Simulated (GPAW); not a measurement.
**A GW run on Na3P (P6_3/mmc) in GPAW, with inputs changed**

A base run on Na3P (P6_3/mmc), then changed inputs.

Calculated with GPAW 26.7.0; LDA and many-body steps on it, plane waves.

## (1) The structure

It takes space group P6_3/mmc (No. 194, hexagonal). Conventional cell: a = 4.980 Å, b = 4.980 Å, c = 8.797 Å, α = 90.00°, β = 90.00°, γ = 120.00°. Nearest to Na lie 3 P at 2.88 Å and 6 Na at 3.23 Å. Nearest to Na lie 4 P at 2.93 to 3.23 Å and 7 Na at 2.94 to 3.23 Å. P has 11 Na at 2.88 to 3.23 Å nearest. Farther neighbours are not listed.

Structure file:

```xyz
8
Lattice="4.9800 0.0000 0.0000 -2.4900 4.3128 0.0000 0.0000 0.0000 8.7970" Properties=species:S:1:pos:R:3 pbc="T T T"
Na    0.0000    0.0000    2.1993
Na    0.0000    0.0000    6.5978
Na    0.0000    2.8752    5.1287
Na    2.4900    1.4376    0.7302
Na    0.0000    2.8752    8.0668
Na    2.4900    1.4376    3.6683
P     0.0000    2.8752    2.1993
P     2.4900    1.4376    6.5978
```

The cell and positions come from the Crystallography Open Database and are kept as given unless a step says otherwise.

## (2) Base

This step: GPAW 26.7.0; G0W0 on LDA, plane waves, PAW.

G0W0 replaces the xc potential by the self-energy, built once from these orbitals. Only a window of levels is corrected, while the sums run over the empty bands that the input names.

Input file run.py:

```python
import json
import numpy as np
from gpaw.mpi import world
from gpaw.response.g0w0 import G0W0

gw = G0W0('full.gpw',
    filename='gw',
    kpts=[0],
    bands=(24, 28),
    ecut=39,
    nbands=104,
    integrate_gamma='WS',
    ppa=True)
gw.calculate()
res = {mode: {k: v for k, v in r.items() if k != 'sigma_eskwn'}
       for mode, r in gw.all_results.items()}

if world.rank == 0:
    with open('result.json', 'w') as f:
        json.dump(res, f, default=lambda x: x.tolist())
```

Started as:

```
$ mpirun -n 4 gpaw python run.py
```

Numbers of over 12 decimals in the logs are rounded to 6 here.

Output:

```text
Using integrator: PointIntegrator
FrequencyGridDescriptor(from 0.000+0.000j to 0.000+27.211j eV, 2 points)
Nonperiodic BCs:  [False False False]
Using integrator: PointIntegrator
FrequencyGridDescriptor(from 0.000+0.000j to 0.000+27.211j eV, 2 points)
Nonperiodic BCs:  [False False False]
  ___  _ _ _
 |   || | | |
 | | || | | |
 |__ ||_____|
 |___|

BZ k-points: Symmetries present (total): 12

  [... matrices ...]
9 k-points: 3 x 3 x 1 Monkhorst-Pack grid
3 k-points in the irreducible part of the Brillouin zone
       k-points in crystal coordinates                weights
   0:     0.00000000    0.00000000    0.00000000          1/9
   1:     0.33333333    0.00000000    0.00000000          6/9
   2:     0.33333333    0.33333333    0.00000000          2/9

Distributing spins, k-points and bands (1 x 1 x 4) over 4 processes
Number of blocks: 1

Quasi particle states:
k-points (IBZ indices): [0]
Band range: (24, 28)
  [... matrices ...]
Computational parameters:
Plane wave cut-off: 39 eV
Number of bands: 104
Coulomb cutoff: None
Broadening: 0.1 eV

fxc modes: GW
Kernel: RPA
Using Godby-Needs plasmon-pole approximation:
  Fitting energy: i*E0, E0 = 1.000 Hartree
Summing all q:

Calculating screened Coulomb potential
No Coulomb truncation
FrequencyGridDescriptor(from 0.000+0.000j to 0.000+27.211j eV, 2 points)
Removing empty qpoint cache files...

Calculating chi0 body with:
    Ground state adapter containing:
    Number of spins: 1
    Number of kpoints: 9
    Number of irreducible kpoints: 3
    Number of completely occupied states: 26
    Number of partially occupied states: 26
    Occupied states memory: 11.157990 M / cpu

    Linear response parametrization:
    q_c: [0.0, 0.0, 0.0]
    Number of frequency points: 2
    Planewave cutoff: 39.0
    Number of bands: 104
    Number of planewaves: 99
    Broadening (eta): 1e-06
    comm.size: 4
    kncomm.size: 4
    blockcomm.size: 1

    Memory estimate of potentially large arrays:
        chi0_wGG: 0.299103 M / cpu
Integrating chi0 body.

Symmetries of q_c:
    Direct symmetries (Uq -> q): 12
    Indirect symmetries (TUq -> q): 0
In total 12 allowed symmetries.

  [... matrices ...]
3 groups of equivalent kpoints. 66.666667% reduction.

Integral kind: response function
Integrating chi0 head and wings.

Symmetries of q_c:
    Direct symmetries (Uq -> q): 12
    Indirect symmetries (TUq -> q): 0
In total 12 allowed symmetries.

  [... matrices ...]
3 groups of equivalent kpoints. 66.666667% reduction.

Integral kind: response function wings

Calculating chi0 body with:
    Ground state adapter containing:
    Number of spins: 1
    Number of kpoints: 9
    Number of irreducible kpoints: 3
    Number of completely occupied states: 26
    Number of partially occupied states: 26
    Occupied states memory: 11.157990 M / cpu

[... the further q-points ...]

Results:
f:      Occupation numbers
eps:     KS-eigenvalues [eV]
vxc:     KS vxc [eV]
exx:     Exact exchange [eV]
sigma:   Self-energies [eV]
dsigma:  Self-energy derivatives
Z:       Renormalization factors
qp:      QP-energies [eV]

k-point 0 (0): (0.000, 0.000, 0.000)                GW
band       f     eps     vxc     exx   sigma  dsigma       Z      qp
                                                                   GW
  24   1.000   1.002 -12.122 -14.129   2.090  -0.369   0.730   1.063
  25   1.000   1.002 -12.122 -14.129   2.089  -0.369   0.730   1.063
  26   0.000   1.336  -9.025  -5.603  -2.880  -0.306   0.766   1.751
  27   0.000   3.291  -9.739  -5.552  -3.348  -0.305   0.766   3.934
```

Elapsed: 10 s, on 4 MPI ranks of Arm Neoverse V1, shared host; peak memory 1.3 GiB.

Numbers from this step:

```
G0W0 gap on the points computed              : 0.6885 eV
least direct G0W0 gap on the computed points : 0.6885 eV
Z at the valence top                         : 0.7304
Z at the conduction bottom                   : 0.7658
starting gap on the mesh                     : 0.3344 eV
k of the valence top                         : 0, 0, 0
k of the conduction bottom                   : 0, 0, 0
```

The gap on the mesh goes from 0.33 eV to 0.69 eV, a correction of +0.35 eV.

## (3) Treatment of q = 0

run.py: that of step 2 with these lines changed.

```diff
@@ -9,5 +9,5 @@
     bands=(24, 28),
-    ecut=39,
-    nbands=104,
-    integrate_gamma='WS',
+    ecut=52,
+    nbands=160,
+    integrate_gamma='reciprocal',
     ppa=True)
```

Started as:

```
$ mpirun -n 4 gpaw python run.py
```

Output:

```text
Using integrator: PointIntegrator
FrequencyGridDescriptor(from 0.000+0.000j to 0.000+27.211j eV, 2 points)
Nonperiodic BCs:  [False False False]
Using integrator: PointIntegrator
FrequencyGridDescriptor(from 0.000+0.000j to 0.000+27.211j eV, 2 points)
Nonperiodic BCs:  [False False False]
  ___  _ _ _
 |   || | | |
 | | || | | |
 |__ ||_____|
 |___|

BZ k-points: Symmetries present (total): 12

  [... matrices ...]
9 k-points: 3 x 3 x 1 Monkhorst-Pack grid
3 k-points in the irreducible part of the Brillouin zone
       k-points in crystal coordinates                weights
   0:     0.00000000    0.00000000    0.00000000          1/9
   1:     0.33333333    0.00000000    0.00000000          6/9
   2:     0.33333333    0.33333333    0.00000000          2/9

Distributing spins, k-points and bands (1 x 1 x 4) over 4 processes
Number of blocks: 1

Quasi particle states:
k-points (IBZ indices): [0]
Band range: (24, 28)
  [... matrices ...]
Computational parameters:
Plane wave cut-off: 52 eV
Number of bands: 160
Coulomb cutoff: None
Broadening: 0.1 eV

fxc modes: GW
Kernel: RPA
Using Godby-Needs plasmon-pole approximation:
  Fitting energy: i*E0, E0 = 1.000 Hartree
Summing all q:

Calculating screened Coulomb potential
No Coulomb truncation
FrequencyGridDescriptor(from 0.000+0.000j to 0.000+27.211j eV, 2 points)
Removing empty qpoint cache files...

Calculating chi0 body with:
    Ground state adapter containing:
    Number of spins: 1
    Number of kpoints: 9
    Number of irreducible kpoints: 3
    Number of completely occupied states: 26
    Number of partially occupied states: 26
    Occupied states memory: 11.157990 M / cpu

    Linear response parametrization:
    q_c: [0.0, 0.0, 0.0]
    Number of frequency points: 2
    Planewave cutoff: 52.0
    Number of bands: 160
    Number of planewaves: 149
    Broadening (eta): 1e-06
    comm.size: 4
    kncomm.size: 4
    blockcomm.size: 1

    Memory estimate of potentially large arrays:
        chi0_wGG: 0.677521 M / cpu
Integrating chi0 body.

Symmetries of q_c:
    Direct symmetries (Uq -> q): 12
    Indirect symmetries (TUq -> q): 0
In total 12 allowed symmetries.

  [... matrices ...]
3 groups of equivalent kpoints. 66.666667% reduction.

Integral kind: response function
Integrating chi0 head and wings.

Symmetries of q_c:
    Direct symmetries (Uq -> q): 12
    Indirect symmetries (TUq -> q): 0
In total 12 allowed symmetries.

  [... matrices ...]
3 groups of equivalent kpoints. 66.666667% reduction.

Integral kind: response function wings

Calculating chi0 body with:
    Ground state adapter containing:
    Number of spins: 1
    Number of kpoints: 9
    Number of irreducible kpoints: 3
    Number of completely occupied states: 26
    Number of partially occupied states: 26
    Occupied states memory: 11.157990 M / cpu

[... the further q-points ...]

Results:
f:      Occupation numbers
eps:     KS-eigenvalues [eV]
vxc:     KS vxc [eV]
exx:     Exact exchange [eV]
sigma:   Self-energies [eV]
dsigma:  Self-energy derivatives
Z:       Renormalization factors
qp:      QP-energies [eV]

k-point 0 (0): (0.000, 0.000, 0.000)                GW
band       f     eps     vxc     exx   sigma  dsigma       Z      qp
                                                                   GW
  24   1.000   1.002 -12.122 -14.129   1.784  -0.365   0.732   0.839
  25   1.000   1.002 -12.122 -14.129   1.784  -0.365   0.732   0.839
  26   0.000   1.336  -9.025  -5.603  -2.968  -0.297   0.771   1.686
  27   0.000   3.291  -9.739  -5.552  -3.421  -0.294   0.773   3.883
```

It took 14 s on 4 MPI ranks; peak memory 1.3 GiB; 58 s of CPU time.

Numbers from this step:

- G0W0 gap on the points computed: 0.8474 eV
- least direct G0W0 gap on the computed points: 0.8474 eV
- Z at the valence top: 0.7325
- Z at the conduction bottom: 0.7709
- starting gap on the mesh: 0.3344 eV
- k of the valence top: 0, 0, 0
- k of the conduction bottom: 0, 0, 0

Against G0W0 in GPAW (3×3×1 mesh, 104 bands, screening to 39 eV, Godby-Needs plasmon pole), the gap moves by +0.159 eV.

## (4) Response cutoff of 2 eV

run.py: that of step 3 with these lines changed.

```diff
@@ -9,5 +9,5 @@
     bands=(24, 28),
-    ecut=52,
-    nbands=160,
-    integrate_gamma='reciprocal',
+    ecut=2,
+    nbands=46,
+    integrate_gamma='WS',
     ppa=True)
```

Started as:

```
$ mpirun -n 4 gpaw python run.py
```

Output:

```text
Using integrator: PointIntegrator
FrequencyGridDescriptor(from 0.000+0.000j to 0.000+27.211j eV, 2 points)
Nonperiodic BCs:  [False False False]
Using integrator: PointIntegrator
FrequencyGridDescriptor(from 0.000+0.000j to 0.000+27.211j eV, 2 points)
Nonperiodic BCs:  [False False False]
  ___  _ _ _
 |   || | | |
 | | || | | |
 |__ ||_____|
 |___|

BZ k-points: Symmetries present (total): 12

  [... matrices ...]
9 k-points: 3 x 3 x 1 Monkhorst-Pack grid
3 k-points in the irreducible part of the Brillouin zone
       k-points in crystal coordinates                weights
   0:     0.00000000    0.00000000    0.00000000          1/9
   1:     0.33333333    0.00000000    0.00000000          6/9
   2:     0.33333333    0.33333333    0.00000000          2/9

Distributing spins, k-points and bands (1 x 1 x 4) over 4 processes
Number of blocks: 1

Quasi particle states:
k-points (IBZ indices): [0]
Band range: (24, 28)
  [... matrices ...]
Computational parameters:
Plane wave cut-off: 2 eV
Number of bands: 46
Coulomb cutoff: None
Broadening: 0.1 eV

fxc modes: GW
Kernel: RPA
Using Godby-Needs plasmon-pole approximation:
  Fitting energy: i*E0, E0 = 1.000 Hartree
Summing all q:

Calculating screened Coulomb potential
No Coulomb truncation
FrequencyGridDescriptor(from 0.000+0.000j to 0.000+27.211j eV, 2 points)
Removing empty qpoint cache files...

Calculating chi0 body with:
    Ground state adapter containing:
    Number of spins: 1
    Number of kpoints: 9
    Number of irreducible kpoints: 3
    Number of completely occupied states: 26
    Number of partially occupied states: 26
    Occupied states memory: 11.157990 M / cpu

    Linear response parametrization:
    q_c: [0.0, 0.0, 0.0]
    Number of frequency points: 2
    Planewave cutoff: 2.0
    Number of bands: 46
    Number of planewaves: 3
    Broadening (eta): 1e-06
    comm.size: 4
    kncomm.size: 4
    blockcomm.size: 1

    Memory estimate of potentially large arrays:
        chi0_wGG: 0.000274658 M / cpu
Integrating chi0 body.

Symmetries of q_c:
    Direct symmetries (Uq -> q): 12
    Indirect symmetries (TUq -> q): 0
In total 12 allowed symmetries.

  [... matrices ...]
3 groups of equivalent kpoints. 66.666667% reduction.

Integral kind: response function
Integrating chi0 head and wings.

Symmetries of q_c:
    Direct symmetries (Uq -> q): 12
    Indirect symmetries (TUq -> q): 0
In total 12 allowed symmetries.

  [... matrices ...]
3 groups of equivalent kpoints. 66.666667% reduction.

Integral kind: response function wings

Calculating chi0 body with:
    Ground state adapter containing:
    Number of spins: 1
    Number of kpoints: 9
    Number of irreducible kpoints: 3
    Number of completely occupied states: 26
    Number of partially occupied states: 26
    Occupied states memory: 11.157990 M / cpu

    Linear response parametrization:
    q_c: [0.333333, 0.0, 0.0]
    Number of frequency points: 2
    Planewave cutoff: 2.0
    Number of bands: 46
    Number of planewaves: 1
    Broadening (eta): 1e-06
    comm.size: 4
    kncomm.size: 4
    blockcomm.size: 1

    Memory estimate of potentially large arrays:
        chi0_wGG: 3.0517578125e-05 M / cpu
Integrating chi0 body.

Symmetries of q_c:
    Direct symmetries (Uq -> q): 2
    Indirect symmetries (TUq -> q): 0
In total 2 allowed symmetries.

  [... matrices ...]
6 groups of equivalent kpoints. 33.333333% reduction.

Integral kind: response function

[... 1 further calls ...]

--- the script ended with ---
ValueError: zero-size array to reduction operation maximum which has no identity
```

Run time: 15 s. Hardware: 4 MPI ranks; peak memory 0.99 GiB.

The run stopped with an error after 15 s.

The program's words: ValueError: zero-size array to reduction operation maximum which has no identity

The fault put into this input: response cutoff of 2 eV.

## (5) Side by side

Times are wall times on 4 MPI ranks of Arm Neoverse V1, shared host, good to a factor of about two.

| run | mesh | bands | screening cutoff (eV) | DFT gap (eV) | gap on the mesh (eV) | direct (eV) | time |
| --- | --- | --- | --- | --- | --- | --- | --- |
| base | 3×3×1 | 104 | 39 | 0.334 | 0.688 | 0.688 | 10 s |
| treatment of q = 0 | 3×3×1 | 160 | 52 | 0.334 | 0.847 | 0.847 | 14 s |

## (6) Outcome

| Item | Value |
| --- | --- |
| base | 0.688 eV |
| treatment of q = 0 | 0.847 eV |
| known limits | not at the basis limit; coarse k mesh |

**Reading.** Treatment of q = 0: +0.159 eV against base (keys changed: ecut_chi, nbands and integrate_gamma; the shift is their joint effect). Bands and cutoff are finite, so the gap is not at the basis limit. The miss can reach some tenths of an eV and take either sign; the mesh is an error of its own. These stock PAW sets were not made for GW. In the G0W0 runs levels were corrected at 1 k point alone, so a gap called «on the mesh» is the least over those, and an edge elsewhere would be missed. The 3×3×1 mesh is coarse for this cell, which bears on the long-range parts of exchange and screening.

[Paths, hosts, dates, memory and timing lines, banners, echoed tables and standing remarks are left out of the program output.]

[Logs are printed without paths, hosts, clocks, repeated set-up lines and the standing remarks that a program may print on its own settings, such as how far it seeks lower states.]

[Runs of the session that timed out or met a known fault of the program may be left out.]

[Hosts, paths, dates, database ids (printed as entryN), source tags and the programs' standing remarks are cut or masked in the printed files.]
